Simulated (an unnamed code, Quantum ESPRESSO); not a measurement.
# Quantum ESPRESSO and the unnamed code on the carriers of TlBr

Aim: do two plane-wave programs agree on the gap, masses and deformation potentials of TlBr?

Calculated with Quantum ESPRESSO 7.5 and the unnamed code; DFT LDA, scalar-relativistic, plane waves, PseudoDojo norm-conserving pseudopotentials.

**1. Starting point**

It takes space group Fm-3m (No. 225, cubic). Conventional cell: a = 6.417 Å, b = 6.417 Å, c = 6.417 Å, α = 90.00°, β = 90.00°, γ = 90.00°. Tl has 6 Br at 3.21 Å nearest. Nearest to Br lie 6 Tl at 3.21 Å. Farther neighbours and most contacts between anions are not listed.

Structure file:

```cif
data_structure
_symmetry_space_group_name_H-M 'Fm-3m'
_symmetry_Int_Tables_number 225
_cell_length_a 6.4174
_cell_length_b 6.4174
_cell_length_c 6.4174
_cell_angle_alpha 90.000
_cell_angle_beta 90.000
_cell_angle_gamma 90.000
_cell_volume 264.29
loop_
_atom_site_label
_atom_site_type_symbol
_atom_site_symmetry_multiplicity
_atom_site_Wyckoff_symbol
_atom_site_fract_x
_atom_site_fract_y
_atom_site_fract_z
_atom_site_occupancy
Tl1 Tl 4 a 0.00000 0.00000 0.00000 1
Br1 Br 4 b 0.50000 0.00000 0.00000 1
```

**2. Ground state, Quantum ESPRESSO**

The self-consistent density of the unstrained cell, on which its band runs build.

The input, scf.in:

```
&control
   calculation = 'scf'
   prefix = 'x'
   outdir = './tmp'
   pseudo_dir = './pseudo'
   tprnfor = .true.
   tstress = .true.
/
&system
   ibrav = 0
   nat = 2
   ntyp = 2
   ecutwfc = 62.0
   occupations = 'fixed'
   nbnd = 12
/
&electrons
   conv_thr = 1.0d-12
   mixing_beta = 0.7
   electron_maxstep = 100
/
ATOMIC_SPECIES
 Tl    204.3800  Tl.upf
 Br     79.9040  Br.upf
CELL_PARAMETERS angstrom
     0.000000000    3.208717832    3.208717832
     3.208717832    0.000000000    3.208717832
     3.208717832    3.208717832    0.000000000
ATOMIC_POSITIONS crystal
 Tl     0.000000000   0.000000000   0.000000000
 Br     0.500000000   0.500000000   0.500000000
K_POINTS automatic
 6 6 6 0 0 0
```

Started as:

```sh
$ OMP_NUM_THREADS=1 mpirun -n 4 pw.x -nk 4 -in scf.in > scf.out
```

Log:

```text
Program PWSCF v.7.5

     This program is part of the open-source Quantum ESPRESSO suite
     for quantum simulation of materials; please cite
         "P. Giannozzi et al., J. Phys.:Condens. Matter 21 395502 (2009);
         "P. Giannozzi et al., J. Phys.:Condens. Matter 29 465901 (2017);
         "P. Giannozzi et al., J. Chem. Phys. 152 154105 (2020);
     in publications or presentations arising from this work. More details at

     Message from routine setup:
     using ibrav=0 with symmetry is DISCOURAGED, use correct ibrav instead

     G-vector sticks info
     --------------------
     sticks:   dense  smooth     PW     G-vecs:    dense   smooth      PW
     Sum        1261    1261    367                29603    29603    4645

     Using Slab Decomposition

     bravais-lattice index     =            0
     lattice parameter (alat)  =       8.5752  a.u.
     unit-cell volume          =     445.8833 (a.u.)^3
     number of atoms/cell      =            2
     number of atomic types    =            2
     number of electrons       =        20.00
     number of Kohn-Sham states=           12
     kinetic-energy cutoff     =      62.0000  Ry
     charge density cutoff     =     248.0000  Ry
     scf convergence threshold =      1.0E-12
     mixing beta               =       0.7000
     number of iterations used =            8  plain     mixing
     Exchange-correlation= SLA  PW   NOGX NOGC
                           (   1   4   0   0   0   0   0)

     celldm(1)=   8.575222  celldm(2)=   0.000000  celldm(3)=   0.000000
     celldm(4)=   0.000000  celldm(5)=   0.000000  celldm(6)=   0.000000

     crystal axes: (cart. coord. in units of alat)
               a(1) = (   0.000000   0.707107   0.707107 )
               a(2) = (   0.707107   0.000000   0.707107 )
               a(3) = (   0.707107   0.707107   0.000000 )

     reciprocal axes: (cart. coord. in units 2 pi/alat)
               b(1) = ( -0.707107  0.707107  0.707107 )
               b(2) = (  0.707107 -0.707107  0.707107 )
               b(3) = (  0.707107  0.707107 -0.707107 )

     PseudoPot. # 1 for Tl read from file:
     ./pseudo/Tl.upf
     Pseudo is Norm-conserving + core correction, Zval = 13.0
     Using radial grid of 1936 points,  6 beta functions with:
                l(1) =   0
                l(2) =   0
                l(3) =   1
                l(4) =   1
                l(5) =   2
                l(6) =   2

     PseudoPot. # 2 for Br read from file:
     ./pseudo/Br.upf
     Pseudo is Norm-conserving + core correction, Zval =  7.0
     Using radial grid of 1084 points,  6 beta functions with:
                l(1) =   0
                l(2) =   0
                l(3) =   1
                l(4) =   1
                l(5) =   2
                l(6) =   2

     atomic species   valence    mass     pseudopotential
     Tl               13.00   204.38000     Tl( 1.00)
     Br                7.00    79.90400     Br( 1.00)

     48 Sym. Ops., with inversion, found

   Cartesian axes

     site n.     atom                  positions (alat units)
         1        Tl     tau(   1) = (   0.0000000   0.0000000   0.0000000  )
         2        Br     tau(   2) = (   0.7071068   0.7071068   0.7071068  )

     number of k points=    16
                       cart. coord. in units 2pi/alat
        k(    1) = (   0.0000000   0.0000000   0.0000000), wk =   0.0092593
        k(    2) = (   0.1178511   0.1178511  -0.1178511), wk =   0.0740741
        k(    3) = (   0.2357023   0.2357023  -0.2357023), wk =   0.0740741
        k(    4) = (  -0.3535534  -0.3535534   0.3535534), wk =   0.0370370
        k(    5) = (   0.2357023   0.0000000  -0.0000000), wk =   0.0555556
        k(    6) = (   0.3535534   0.1178511  -0.1178511), wk =   0.2222222
        k(    7) = (  -0.2357023  -0.4714045   0.4714045), wk =   0.2222222
        k(    8) = (  -0.1178511  -0.3535534   0.3535534), wk =   0.2222222
        k(    9) = (   0.0000000  -0.2357023   0.2357023), wk =   0.1111111
        k(   10) = (   0.4714045   0.0000000  -0.0000000), wk =   0.0555556
        k(   11) = (  -0.1178511  -0.5892557   0.5892557), wk =   0.2222222
        k(   12) = (  -0.0000000  -0.4714045   0.4714045), wk =   0.1111111
        k(   13) = (  -0.7071068   0.0000000   0.0000000), wk =   0.0277778
        k(   14) = (  -0.2357023  -0.4714045   0.7071068), wk =   0.2222222
        k(   15) = (  -0.1178511  -0.3535534   0.5892557), wk =   0.2222222
        k(   16) = (  -0.7071068   0.2357023   0.0000000), wk =   0.1111111

     Dense  grid:    29603 G-vectors     FFT dimensions: (  45,  45,  45)

     Initial potential from superposition of free atoms

     starting charge      19.9964, renormalised to      20.0000
     Starting wfcs are   13 randomized atomic wfcs

     per-process dynamical memory:    22.6 Mb

     Self-consistent Calculation

     iteration #  1     ecut=    62.00 Ry     beta= 0.70
     Davidson diagonalization with overlap
     ethr =  1.00E-02,  avg # of iterations =  2.2

     Threshold (ethr) on eigenvalues was too large:
     Diagonalizing with lowered threshold

     Davidson diagonalization with overlap
     ethr =  1.77E-04,  avg # of iterations =  3.7

     total energy              =    -153.00975235 Ry
     estimated scf accuracy    <       0.03366482 Ry

     iteration #  2     ecut=    62.00 Ry     beta= 0.70
     Davidson diagonalization with overlap
     ethr =  1.68E-04,  avg # of iterations =  2.8

     total energy              =    -153.01993543 Ry
     estimated scf accuracy    <       0.01455419 Ry

     iteration #  3     ecut=    62.00 Ry     beta= 0.70
     Davidson diagonalization with overlap
     ethr =  7.28E-05,  avg # of iterations =  2.0

     total energy              =    -153.02290324 Ry
     estimated scf accuracy    <       0.00010515 Ry

     iteration #  4     ecut=    62.00 Ry     beta= 0.70
     Davidson diagonalization with overlap
     ethr =  5.26E-07,  avg # of iterations =  4.9

     total energy              =    -153.02295220 Ry
     estimated scf accuracy    <       0.00003406 Ry

     iteration #  5     ecut=    62.00 Ry     beta= 0.70
     Davidson diagonalization with overlap
     ethr =  1.70E-07,  avg # of iterations =  1.6

     total energy              =    -153.02294500 Ry
     estimated scf accuracy    <       0.00001180 Ry

     iteration #  6     ecut=    62.00 Ry     beta= 0.70
     Davidson diagonalization with overlap
     ethr =  5.90E-08,  avg # of iterations =  2.2

     total energy              =    -153.02294941 Ry
     estimated scf accuracy    <       0.00000221 Ry

     iteration #  7     ecut=    62.00 Ry     beta= 0.70
     Davidson diagonalization with overlap
     ethr =  1.10E-08,  avg # of iterations =  2.0

     total energy              =    -153.02294988 Ry
     estimated scf accuracy    <          7.0E-09 Ry

     iteration #  8     ecut=    62.00 Ry     beta= 0.70
     Davidson diagonalization with overlap
     ethr =  3.52E-11,  avg # of iterations =  4.5

     total energy              =    -153.02294989 Ry
     estimated scf accuracy    <          2.2E-10 Ry

     iteration #  9     ecut=    62.00 Ry     beta= 0.70
     Davidson diagonalization with overlap
     ethr =  1.09E-12,  avg # of iterations =  2.0

     total energy              =    -153.02294989 Ry
     estimated scf accuracy    <          1.6E-11 Ry

     iteration # 10     ecut=    62.00 Ry     beta= 0.70
     Davidson diagonalization with overlap
     ethr =  1.00E-13,  avg # of iterations =  2.2

     total energy              =    -153.02294989 Ry
     estimated scf accuracy    <          4.1E-12 Ry

     iteration # 11     ecut=    62.00 Ry     beta= 0.70
     Davidson diagonalization with overlap
     ethr =  1.00E-13,  avg # of iterations =  1.0

     End of self-consistent calculation

          k = 0.0000 0.0000 0.0000 (  3695 PWs)   bands (ev):

    -9.5111  -5.1280  -5.1280  -5.1276  -5.1276  -5.1276   0.4544   2.8817
     2.8817   2.8817  11.2811  11.2811

          k = 0.1179 0.1179-0.1179 (  3680 PWs)   bands (ev):

    -9.4541  -5.1424  -5.1424  -5.1284  -5.1156  -5.1156  -0.0047   2.9363
     2.9363   3.4526   9.4779  10.3589

          k = 0.2357 0.2357-0.2357 (  3675 PWs)   bands (ev):

    -9.3350  -5.1710  -5.1710  -5.1326  -5.0913  -5.0913  -0.6529   3.0564
     3.0564   4.4414   7.5378   9.2298

          k =-0.3536-0.3536 0.3536 (  3708 PWs)   bands (ev):

    -9.2728  -5.1852  -5.1852  -5.1362  -5.0792  -5.0792  -0.9146   3.1232
     3.1232   5.0878   6.5798   8.7905

          k = 0.2357 0.0000-0.0000 (  3667 PWs)   bands (ev):

    -9.4412  -5.1472  -5.1351  -5.1211  -5.1127  -5.1127   0.0134   2.7209
     2.7209   3.7559   8.8220  10.7913

          k = 0.3536 0.1179-0.1179 (  3664 PWs)   bands (ev):

    -9.3559  -5.1455  -5.1370  -5.1349  -5.0959  -5.0875  -0.3615   2.6823
     2.7225   4.0059   8.0287   9.7842

          k =-0.2357-0.4714 0.4714 (  3676 PWs)   bands (ev):

    -9.2813  -5.1634  -5.1446  -5.1251  -5.0791  -5.0760  -0.6733   2.5752
     2.8583   4.2773   7.5149   9.3610

          k =-0.1179-0.3536 0.3536 (  3678 PWs)   bands (ev):

    -9.2948  -5.1747  -5.1462  -5.1226  -5.0888  -5.0742  -0.6429   2.3714
     3.0916   4.5925   7.2725   9.0153

          k = 0.0000-0.2357 0.2357 (  3677 PWs)   bands (ev):

    -9.3823  -5.1632  -5.1434  -5.1273  -5.1097  -5.0910  -0.3367   2.5239
     3.1306   4.1685   8.1384   9.4352

          k = 0.4714 0.0000-0.0000 (  3655 PWs)   bands (ev):

    -9.3370  -5.1501  -5.1072  -5.0797  -5.0797  -5.0720  -0.0446   2.3834
     2.3834   2.9279   8.9529  10.8313

          k =-0.1179-0.5893 0.5893 (  3680 PWs)   bands (ev):

    -9.2977  -5.1460  -5.1201  -5.0771  -5.0680  -5.0181   0.0035   1.7471
     2.4080   2.9444   9.3019   9.9967

          k =-0.0000-0.4714 0.4714 (  3685 PWs)   bands (ev):

    -9.2763  -5.1502  -5.1324  -5.0953  -5.0766  -5.0365  -0.3035   1.6417
     2.7398   3.8102   8.2500   9.6115

          k =-0.7071 0.0000 0.0000 (  3692 PWs)   bands (ev):

    -9.3056  -5.1576  -5.1003  -5.0615  -5.0615  -4.9657   0.7486   1.1662
     2.2102   2.2102  10.2642  10.2727

          k =-0.2357-0.4714 0.7071 (  3677 PWs)   bands (ev):

    -9.3029  -5.1463  -5.1318  -5.1104  -5.0801  -5.0605  -0.3531   2.1276
     2.5899   3.8999   8.2092   9.6311

          k =-0.1179-0.3536 0.5893 (  3670 PWs)   bands (ev):

    -9.2763  -5.1543  -5.1147  -5.1144  -5.0700  -5.0375  -0.3174   1.9514
     2.2341   4.0794   8.1130   9.7296

          k =-0.7071 0.2357 0.0000 (  3680 PWs)   bands (ev):

    -9.2846  -5.1360  -5.1313  -5.0881  -5.0614  -4.9924   0.1709   1.4105
     1.9308   3.5246   9.1912  10.0659

     highest occupied, lowest unoccupied level (ev):     5.0878    6.5798

!    total energy              =    -153.02294989 Ry
     estimated scf accuracy    <          3.1E-13 Ry

     The total energy is the sum of the following terms:
     one-electron contribution =     -36.25527954 Ry
     hartree contribution      =      30.21587036 Ry
     xc contribution           =     -48.21121656 Ry
     ewald contribution        =     -98.77232415 Ry

     convergence has been achieved in  11 iterations

     Forces acting on atoms (cartesian axes, Ry/au):

     atom    1 type  1   force =     0.00000000    0.00000000   -0.00000000
     atom    2 type  2   force =     0.00000000    0.00000000   -0.00000000

     Total force =     0.000000     Total SCF correction =     0.000000

     Computing stress (Cartesian axis) and pressure

          total   stress  (Ry/bohr**3)                   (kbar)     P=       -0.11
  -0.00000073   0.00000000   0.00000000           -0.11        0.00        0.00
   0.00000000  -0.00000073  -0.00000000            0.00       -0.11       -0.00
   0.00000000  -0.00000000  -0.00000073            0.00       -0.00       -0.11

     Writing all to output data dir ./tmp/x.save/ :
     XML data file, charge density, pseudopotentials, collected wavefunctions

   JOB DONE.
```

The job ended after 4.3 s (4 MPI ranks of Arm Neoverse V2, shared host; peak memory 0.08 GiB; 17 s of CPU time).

Numbers from this step:

```yaml
free_energy: -2081.9833 eV
energy_per_atom: -1040.9916 eV
volume_per_atom: 33.04 Å³
pressure: -0.01100 GPa
gap_on_the_ground_state_mesh: 1.492 eV
```

At this level the gap is 1.49 eV on the k-mesh of the self-consistent run, which can miss the band edges.

(Continued in part 2 of 4.)

[Launcher and loader lines and one remark on files are left out of these logs.]

[Logs are printed without paths, hosts, clocks, repeated set-up lines and the standing remarks that a program may print on its own settings, such as how far it seeks lower states.]

[Hosts, paths, dates, database ids (printed as entryN), source tags and the programs' standing remarks are cut or masked in the printed files.]
